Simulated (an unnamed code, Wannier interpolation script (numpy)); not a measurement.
## Ta: Hall response under strain

Aim: follow the Hall conductivities of Ta as the cell is strained.

Main program and level: unnamed code; PBE, plane waves, spinors with spin–orbit coupling; Wannier interpolation.

## Step 1: The starting structure

It takes space group Im-3m (No. 229, cubic). The conventional cell has a = 3.303 Å, b = 3.303 Å, c = 3.303 Å, α = 90.00°, β = 90.00°, γ = 90.00°. Ta has 8 Ta at 2.86 Å nearest.

Coordinates:

```cif
data_structure
_symmetry_space_group_name_H-M 'Im-3m'
_symmetry_Int_Tables_number 229
_cell_length_a 3.3026
_cell_length_b 3.3026
_cell_length_c 3.3026
_cell_angle_alpha 90.000
_cell_angle_beta 90.000
_cell_angle_gamma 90.000
_cell_volume 36.02
loop_
_atom_site_label
_atom_site_type_symbol
_atom_site_symmetry_multiplicity
_atom_site_Wyckoff_symbol
_atom_site_fract_x
_atom_site_fract_y
_atom_site_fract_z
_atom_site_occupancy
Ta1 Ta 2 a 0.00000 0.00000 0.00000 1
```

The cell is taken from the Crystallography Open Database. 

## Step 2: The state with spin–orbit coupling, the unnamed code

A spin Hall current needs spin–orbit coupling here, so the states are spinors from the start. The run fixes the density and the energy scale for the windows of the Wannier step. A path through the zone is solved too, as a test for the model.

Input file input.yaml:

```yaml
crystal:
  lattice:
    - [-1.65128, 1.65128, 1.65128]
    - [1.65128, -1.65128, 1.65128]
    - [1.65128, 1.65128, -1.65128]
  atoms:
    - { symbol: Ta, position: [0.0, 0.0, 0.0] }
kpoints:
  mp_grid: { grid: [9, 9, 9] }
  band_path:
    path:
      - [0.0, 0.0, 0.0]
      - [0.5, -0.5, 0.5]
      - [0.0, 0.0, 0.5]
      - [0.0, 0.0, 0.0]
      - [0.25, 0.25, 0.25]
      - [0.5, -0.5, 0.5]
    npoints: 15
scf:
  occupations: { method: fermi_dirac, width: 0.05 }
  n_extra_bands: 15
  max_iter: 120
hamiltonian:
  xc: pbe
magnetization:
  noncollinear: true
  spin_orbit: true
output:
  write_bands: true
  eigenvalues: true
checkpoint:
  write: ck
```

The run is started by

```bash
> dft run input.yaml --threads 2 --pin off --max-ram 5120MiB --backend cpu --events-out ev --progress --plain --runs-dir out
```

Numbers of over 12 decimals in the logs are rounded to 6 here.

The log of the run:

```text
scf.n_extra_bands = 15 over 13 filled bands (N_el = 13.0): the run solves 28 bands
Engine: dft, aarch64-unknown-linux-gnu
Pseudopotentials: kind: paw_fr
Pseudopotential: Ta, paw_fr, valence charge 13, recommended cutoff 420 eV (normal), Ta.paw#standard-fr
Functional definition: PBE
  parameter kappa = 0.804
  parameter beta = 0.066725
  exchange = pbe_x(kappa = kappa, mu = beta*pi^2/3)
[...]
k-point 0: bands = [... 9 lower, 10.7534, 19.2334, 19.2334, 19.2334, 19.2334, 19.6557, 19.6557, 22.7115, ... 11 higher]
  k-point 1: bands = [... 9 lower, 11.2895, 18.9851, 18.9851, 19.2138, 19.2138, 19.9837, 19.9837, 22.2404, ... 11 higher]
  k-point 2: bands = [... 9 lower, 12.6498, 18.2764, 18.2764, 18.6555, 18.6555, 21.4699, 21.4699, 22.0148, ... 11 higher]
  k-point 34: bands = [... 9 lower, 14.9869, 15.0440, 15.0440, 23.6674, 23.6674, 24.4128, 24.4128, 25.2967, ... 11 higher]
[key lines of the parts left out:]
SCF converged after 6 iterations
Magnetization: |M| = 0.0000 μB,  M = (+0.0000, +0.0000, +0.0000) μB
Free energy (F): -9954.799596 eV
Fermi energy:    18.669793 eV
```

It took 2.5 s on 2 threads of Arm Neoverse V2, shared host; peak memory 0.31 GiB.

Read from the output:

| Quantity | Value |
| --- | --- |
| Fermi energy | 18.67 eV |

The run, held to time reversal, converged; its Fermi energy lies at 18.67 eV on this program's zero.

## Step 3: Wannier functions

The dense sums are done on a tight-binding model made from this coarse mesh. The frozen window covers the Fermi energy, where the model has to be best; the outer window reaches high to give the trial orbitals states to project on.

Trial orbitals: Ta 6s, Ta 6p and Ta 5d (18 spinor functions). The windows are counted from the Fermi energy of the run before: outer to 36.2 eV above it, frozen to 3.0 eV.

input.yaml, the sections that differ from step 2:

```yaml
kpoints:
  mp_grid: { grid: [9, 9, 9] }
checkpoint:
  read: ck
output:
  wannier:
    kmesh: [6, 6, 6]
    projections:
      - { species: Ta, l: s, shell: 6 }
      - { species: Ta, l: p, shell: 6 }
      - { species: Ta, l: d, shell: 5 }
    seedname: w
    disentanglement:
      window: [10.6, 54.88]
      frozen_window: [10.6, 21.67]
      conv_tol: 1.0e-07
      mix: 0.5
    minimise: true
    conv_tol: 1.0e-05
    max_iter: 1500
    write_tb: true
# crystal, scf, hamiltonian, magnetization: as in step 2
```

The log of the run:

```text
Ta: the file doesn't list 6p, so it is added from the neutral free atom; the dataset's partial waves leave at most 8.4e-4 of an orbital's norm unspanned inside its sphere
[...]
Crystal: 1 atoms, lattice volume = 18.010 Å³
Basis set: ecut = 420 eV, 369 PW (Γ)
Bands: 28, of which v1, the nominal top of the filled ones, is band 13 counted from 1 (12 counted from 0)
[...]
WARN: <dir> 2404 periodic images of 2404 elements of H(R) lie 4.88e-4 to 1.95e-3 Å beyond their element's nearest image, near the 9.77e-4 Å window within which an element is shared among its images; whether they share it moves the interpolated H(k) by 5.2e-2 eV (Frobenius norm, root mean square over the Brillouin zone); at the model's own mesh points H(k) does not change
[key lines of the parts left out:]
SCF converged after 2 iterations
Magnetization: |M| = 0.0000 μB,  M = (+0.0000, +0.0000, +0.0000) μB
Free energy (F): -9954.799596 eV
Fermi energy:    18.669799 eV
```

Run time: 14 s. Hardware: 2 threads; peak memory 0.65 GiB.

This step gave:

* gauge-invariant spread: 18.59 Å²
* total spread: 22.49 Å²
* line searches of the spread: 37
* subspace iterations: 78
* mean miss of frozen states between mesh points: 0.006806 eV

## Step 4: Interpolation on dense meshes

Now the model is summed over the zone. Several meshes show the convergence; the finer ones use the symmetry of the state to skip equivalent points.

A script picks the subspace from the projections, lowers the spread by a short descent, and takes spin and orbital operators from the orthonormalised projections. Pairs of states closer than 0.02 eV are damped in the spin and orbital sums (the key broadening serves the optics alone). Meshes are rounded to multiples of the Wannier mesh, and the results are averaged over the point group, which imposes its zeros and equalities. The tops of the windows are set anew from the energies on the Wannier mesh. The key l_leaves_out drops the listed p shells from the orbital operator. 

Input file berry.in:

```
seed = w
model = projections
fermi_energy = 18.66979
temperature = 100
threads = 2
electrons = 5
meshes = 36 36 36  72 72 72  108 108 108
reduce_mesh = true
outer_window = 10.6 54.13
frozen_window = 10.6 21.67
subspace_iterations = 15
spread_steps = 150
start = atomic
l_leaves_out = 2  # p shells of the metals
broadening = 0.1
bands_file = bands.tsv
path = 0 0 0  0.5 -0.5 0.5  0 0 0.5  0 0 0  0.25 0.25 0.25  0.5 -0.5 0.5
check_window = 1.5
```

The run is started by

```bash
> python berry.py berry.in
```

The log of the run:

```text
Wannier interpolation of Berry-phase quantities

 bands 44, functions 18, k-points 216 (6 6 6), neighbours 12
 states in the outer window: 26 to 34; frozen: 4 to 10
 subspace: Omega_I = 18.7375 A^2 after 15 iterations; least singular value of the projections 4.98e-02; spread descent 29 steps; share on the trial orbitals 0.9893
 total spread 30.9546 A^2
   n      centre (A)                     spread (A^2)
   1    0.0000    0.0000    0.0000     1.9779
   2    0.0000    0.0000    0.0000     1.9779
   3    0.0000    0.0000    0.0000     2.5219
   4    0.0000    0.0000    0.0000     2.5219
   5    0.0000    0.0000    0.0000     2.5224
   6    0.0000    0.0000    0.0000     2.5224
[...]
sums are averaged over 96 operations of the point group (48 with time reversal)
 Fermi level of the model for 5 electrons at 100 K: 18.5994 eV (-70 meV from the typed one)

 bands on the path within 1.5 eV of the Fermi level: miss against the run's own, r.m.s. 15.2 meV, largest 58 meV (478 levels)
 model ready after 7 s

 anomalous Hall conductivity at the Fermi level (S/cm)
   mesh            T = 0: yz          zx          xy    |  T: yz          zx          xy       seconds   points summed
   36   36   36          0.0         0.0         0.0  |         0.0         0.0         0.0      11.1     46656
   72   72   72          0.0         0.0         0.0  |         0.0         0.0         0.0       3.8     15552
  108  108  108          0.0         0.0         0.0  |         0.0         0.0         0.0      10.1     42120
 mesh 36 36 36: spin Hall z:xy x:yz y:zx    -132.9    -132.9    -132.9; orbital    4101.8    4101.8    4101.8; Nernst   0.000   0.000   0.000
 mesh 72 72 72: spin Hall z:xy x:yz y:zx    -133.4    -133.4    -133.4; orbital    4102.4    4102.4    4102.4; Nernst   0.000   0.000   0.000
 mesh 108 108 108: spin Hall z:xy x:yz y:zx    -132.3    -132.3    -132.3; orbital    4101.2    4101.2    4101.2; Nernst   0.000   0.000   0.000
 largest part removed by the averaging on the shifted mesh 36 36 36 (noise of model and mesh): ahc 0, shc 24, ohc 38

 at the Fermi level, T = 100 K: states below 5.000, density of states 1.364 /eV a cell
[...]
plasma energies xx yy zz (eV):    8.684    8.684    8.684
[...]
spin Hall conductivity ((hbar/e) S/cm); rows current, columns field
   x         0.0        0.0        0.0
             0.0        0.0     -132.3
             0.0      132.3        0.0
   y         0.0        0.0      132.3
             0.0        0.0        0.0
          -132.3        0.0        0.0
   z         0.0     -132.3        0.0
           132.3        0.0        0.0
             0.0        0.0        0.0
 orbital (atom-centred) Hall conductivity ((hbar/e) S/cm); rows current, columns field
   x         0.0        0.0        0.0
             0.0        0.0     4101.2
             0.0    -4101.2        0.0
   y         0.0        0.0    -4101.2
             0.0        0.0        0.0
          4101.2        0.0        0.0
   z         0.0     4101.2        0.0
         -4101.2        0.0        0.0
             0.0        0.0        0.0
[...]
done after 32 s
```

It took 33 s on 2 threads; peak memory 0.42 GiB.

Counting electrons on the dense mesh moves the Fermi energy by -70 meV from the typed one; the mesh and smearing of the self-consistent run and the miss of the model all enter. All sums of the script use the moved value.

The model follows the run's bands within 1.5 eV of the Fermi energy to 15 meV r.m.s. and 58 meV at worst, inside the 50 and 400 meV that were set as limits.

On the meshes from coarse to fine the spin Hall component z:xy at 100 K reads -133, -133 and -132 (hbar/e) S/cm. The last step changes it by under 1 %, so at the Fermi energy the sum has settled for this model.

T = 100 K, mesh [108, 108, 108]. The spin Hall conductivity, z:xy = x:yz = y:zx by shift of the Fermi energy, zero at the neutral filling:

shift of the Fermi energy (eV), spin Hall conductivity, z:xy = x:yz = y:zx ((hbar/e) S/cm) and a bar from the least value:
```
    -1.50        543 ##############################
    -1.40        507 #############################
    -1.35        424 ############################
    -1.25        152 #######################
    -1.20         45 #####################
    -1.10       -170 #################
    -1.00       -271 ###############
    -0.95       -293 ##############
    -0.85       -292 ##############
    -0.75       -305 ##############
    -0.70       -320 ##############
    -0.60       -404 ############
    -0.55       -488 ###########
    -0.45       -486 ###########
    -0.35       -245 ###############
    -0.30       -176 #################
    -0.20       -121 ##################
    -0.10       -119 ##################
    -0.05       -126 ##################
     0.00       -132 #################
     0.05       -144 #################
     0.10       -160 #################
     0.20       -204 ################
     0.30       -268 ###############
     0.35       -311 ##############
     0.45       -418 ############
     0.55       -569 #########
     0.60       -655 ########
     0.70       -840 ####
     0.75       -878 ####
     0.85       -952 ##
     0.95      -1019 #
     1.00      -1049 
     1.10      -1071 
     1.20      -1029 #
     1.25      -1010 #
     1.35       -976 ##
     1.40       -961 ##
     1.50       -935 ###
```

## Step 5: Self-consistent run, the unnamed code

The cell is changed (axial strain +0.040, counted from the unstrained cell), and the chain is run anew.

The cell differs from the one that the last finished run ended in (α 109.5 → 111.1°, β 109.5 → 111.1°, γ 109.5 → 106.3°; other edges change by under 0.2 %).

input.yaml, the sections that differ from step 3:

```yaml
crystal:
  lattice:
    - [-1.61921326, 1.61921326, 1.7173312]
    - [1.61921326, -1.61921326, 1.7173312]
    - [1.61921326, 1.61921326, -1.7173312]
  atoms:
    - { symbol: Ta, position: [0.0, 0.0, 0.0] }
kpoints:
  mp_grid: { grid: [9, 9, 9] }
  band_path:
    path:
      - [0.0, 0.0, 0.0]
      - [0.0, 0.0, 0.5]
      - [0.25, 0.25, 0.25]
      - [0.0, 0.5, 0.0]
      - [0.0, 0.0, 0.0]
      - [0.5, 0.5, -0.5]
    npoints: 15
output:
  write_bands: true
  eigenvalues: true
checkpoint:
  write: ck
# scf, hamiltonian, magnetization: as in step 3
```

The run is started by

```bash
> dft run input.yaml --threads 2 --pin off --max-ram 5120MiB --backend cpu --events-out ev --progress --plain --runs-dir out
```

The log of the run:

```text
[...]
Crystal: 1 atoms, lattice volume = 18.010 Å³
Basis set: ecut = 420 eV, 337 PW (Γ)
Bands: 28, of which v1, the nominal top of the filled ones, is band 13 counted from 1 (12 counted from 0)
Symmetry: 16 space group operations + 16 with time reversal
[...]
k-points: 75 of 729
Projection manifold: j_resolved (fully-relativistic pseudo-atomic orbitals)
[...]
k-point 0: bands = [... 9 lower, 10.7533, 19.0341, 19.0341, 19.2399, 19.2399, 19.9396, 19.9396, 22.1873, ... 11 higher]
  k-point 1: bands = [... 9 lower, 11.3119, 18.7528, 18.7528, 19.4964, 19.4964, 19.9033, 19.9033, 22.2585, ... 11 higher]
  k-point 2: bands = [... 9 lower, 12.7301, 17.9285, 17.9285, 18.8585, 18.8585, 21.3251, 21.3251, 22.4111, ... 11 higher]
  k-point 74: bands = [... 9 lower, 14.9266, 15.1323, 15.1323, 23.4733, 23.4733, 24.3076, 24.3076, 25.3497, ... 11 higher]
[key lines of the parts left out:]
SCF converged after 6 iterations
Magnetization: |M| = 0.0000 μB,  M = (+0.0000, +0.0000, +0.0000) μB
Free energy (F): -9954.791059 eV
Fermi energy:    18.647863 eV
```

Run time: 3.6 s. Hardware: 2 threads; peak memory 0.35 GiB; 7 s of CPU time.

Numbers from this step:

```yaml
fermi_energy: 18.65 eV
```

The run, held to time reversal, converged; its Fermi energy lies at 18.65 eV on this program's zero.

## Step 6: Wannier functions

The Wannier step is made anew for this run.

Trial orbitals: Ta 6s, Ta 6p and Ta 5d (18 spinor functions). The windows are counted from the Fermi energy of the run before: outer to 36.2 eV above it, frozen to 3.0 eV.

input.yaml, the sections that differ from step 5:

```yaml
kpoints:
  mp_grid: { grid: [9, 9, 9] }
checkpoint:
  read: ck
output:
  wannier:
    kmesh: [6, 6, 6]
    projections:
      - { species: Ta, l: s, shell: 6 }
      - { species: Ta, l: p, shell: 6 }
      - { species: Ta, l: d, shell: 5 }
    seedname: w
    disentanglement: { window: [10.6, 54.86], frozen_window: [10.6, 21.65] }
# crystal, scf, hamiltonian, magnetization: as in step 5
```

The log of the run:

```text
[...]
Crystal: 1 atoms, lattice volume = 18.010 Å³
Basis set: ecut = 420 eV, 337 PW (Γ)
Bands: 28, of which v1, the nominal top of the filled ones, is band 13 counted from 1 (12 counted from 0)
Symmetry: 16 space group operations + 16 with time reversal
[...]
k-points: 75 of 729
Projection manifold: j_resolved (fully-relativistic pseudo-atomic orbitals)
[...]
k-point 0: bands = [... 9 lower, 10.7533, 19.0341, 19.0341, 19.2399, 19.2399, 19.9396, 19.9396, 22.1873, ... 11 higher]
  k-point 1: bands = [... 9 lower, 11.3119, 18.7529, 18.7529, 19.4964, 19.4964, 19.9034, 19.9034, 22.2586, ... 11 higher]
  k-point 2: bands = [... 9 lower, 12.7301, 17.9285, 17.9285, 18.8585, 18.8585, 21.3251, 21.3251, 22.4111, ... 11 higher]
  k-point 74: bands = [... 9 lower, 14.9266, 15.1323, 15.1323, 23.4733, 23.4733, 24.3076, 24.3076, 25.3497, ... 11 higher]
[key lines of the parts left out:]
SCF converged after 2 iterations
Magnetization: |M| = 0.0000 μB,  M = (+0.0000, +0.0000, +0.0000) μB
Free energy (F): -9954.791059 eV
Fermi energy:    18.647866 eV
```

Elapsed: 13 s, on 2 threads; peak memory 0.66 GiB.

The run wrote the overlaps, projections and energies for the next step.

## Step 7: Sums over the zone

The script again builds its own model from the overlaps and sums it.

Input file berry.in:

```
seed = w
model = projections
fermi_energy = 18.64786
temperature = 100
threads = 2
electrons = 5
meshes = 30 30 30  60 60 60  90 90 90
reduce_mesh = true
outer_window = 10.6 53.53
frozen_window = 10.6 21.65
subspace_iterations = 15
spread_steps = 150
start = atomic
broadening = 0.1
bands_file = bands.tsv
path = 0 0 0  0 -0 0.5  0.25 0.25 0.25  0 0.5 -0  0 0 0  0.5 0.5 -0.5
check_window = 1.5
```

The run is started by

```bash
> python berry.py berry.in
```

The log of the run:

```text
Wannier interpolation of Berry-phase quantities

 bands 44, functions 18, k-points 216 (6 6 6), neighbours 12
 states in the outer window: 26 to 34; frozen: 4 to 10
 subspace: Omega_I = 19.0091 A^2 after 15 iterations; least singular value of the projections 5.01e-02; spread descent 133 steps; share on the trial orbitals 0.9901
 total spread 23.2419 A^2
   n      centre (A)                     spread (A^2)
   1   -0.8813   -0.0005    0.0001     1.4204
   2    0.8813    0.0002    0.0000     1.4203
   3    0.0000    0.0000   -0.9021     1.3445
   4    0.0000    0.0000    0.9020     1.3444
   5    0.8813    0.0001    0.0001     1.4203
   6   -0.8813    0.0001    0.0000     1.4204
[...]
sums are averaged over 32 operations of the point group (16 with time reversal)
 Fermi level of the model for 5 electrons at 100 K: 18.6150 eV (-33 meV from the typed one)

 bands on the path within 1.5 eV of the Fermi level: miss against the run's own, r.m.s. 30.8 meV, largest 185 meV (496 levels)
 model ready after 16 s

 anomalous Hall conductivity at the Fermi level (S/cm)
   mesh            T = 0: yz          zx          xy    |  T: yz          zx          xy       seconds   points summed
   30   30   30          0.0         0.0         0.0  |         0.0         0.0         0.0       6.6     27000
   60   60   60          0.0         0.0         0.0  |         0.0         0.0         0.0       5.4     22032
   90   90   90          0.0         0.0         0.0  |         0.0         0.0         0.0      15.1     62208
 mesh 30 30 30: spin Hall z:xy x:yz y:zx    -137.7    -261.1    -290.8; orbital    3806.7    4181.9    4117.8; Nernst   0.000   0.000   0.000
 mesh 60 60 60: spin Hall z:xy x:yz y:zx    -140.9    -263.4    -292.0; orbital    3828.4    4173.3    4098.5; Nernst   0.000   0.000   0.000
 mesh 90 90 90: spin Hall z:xy x:yz y:zx    -143.3    -267.6    -293.6; orbital    3832.6    4182.9    4097.6; Nernst   0.000   0.000   0.000
 largest part removed by the averaging on the shifted mesh 30 30 30 (noise of model and mesh): ahc 0, shc 14, ohc 139

 at the Fermi level, T = 100 K: states below 5.001, density of states 1.398 /eV a cell
[...]
plasma energies xx yy zz (eV):    8.917    8.917    8.297
[...]
spin Hall conductivity ((hbar/e) S/cm); rows current, columns field
   x         0.0        0.0        0.0
             0.0        0.0     -267.6
             0.0      293.6        0.0
   y         0.0        0.0      267.6
             0.0        0.0        0.0
          -293.6        0.0        0.0
   z         0.0     -143.3        0.0
           143.3        0.0        0.0
             0.0        0.0        0.0
 orbital (atom-centred) Hall conductivity ((hbar/e) S/cm); rows current, columns field
   x         0.0        0.0        0.0
             0.0        0.0     4182.9
             0.0    -4097.6        0.0
   y         0.0        0.0    -4182.9
             0.0        0.0        0.0
          4097.6        0.0        0.0
   z         0.0     3832.6        0.0
         -3832.6        0.0        0.0
             0.0        0.0        0.0
[...]
done after 43 s
```

Run time: 43 s. Hardware: 2 threads; peak memory 0.42 GiB; 73 s of CPU time.

Counting electrons on the dense mesh moves the Fermi energy by -33 meV from the typed one; the mesh and smearing of the self-consistent run and the miss of the model all enter. All sums of the script use the moved value.

The model follows the run's bands within 1.5 eV of the Fermi energy to 31 meV r.m.s. and 185 meV at worst, inside the 50 and 400 meV that were set as limits.

On the meshes from coarse to fine the spin Hall component z:xy at 100 K reads -138, -141 and -143 (hbar/e) S/cm. The last step changes it by about 2 %, in the same direction as the step before and not much less, so it is still drifting.

(Part 1 of 2 ends here.)

[Logs and program files are shortened in this print: banners, set-up blocks, solver, clock and traceback lines can be left out without a mark of their own.]

[Logs are printed without paths, hosts, clocks, repeated set-up lines and the standing remarks that a program may print on its own settings, such as how far it seeks lower states.]

[Hosts, paths, dates, database ids (printed as entryN), source tags and the programs' standing remarks are cut or masked in the printed files.]

[Where a cell is said to come from a database of computed structures, the database is the Materials Project.]

[Lattice constants of own cells that a recipe calls measured were typed without a cited source.]
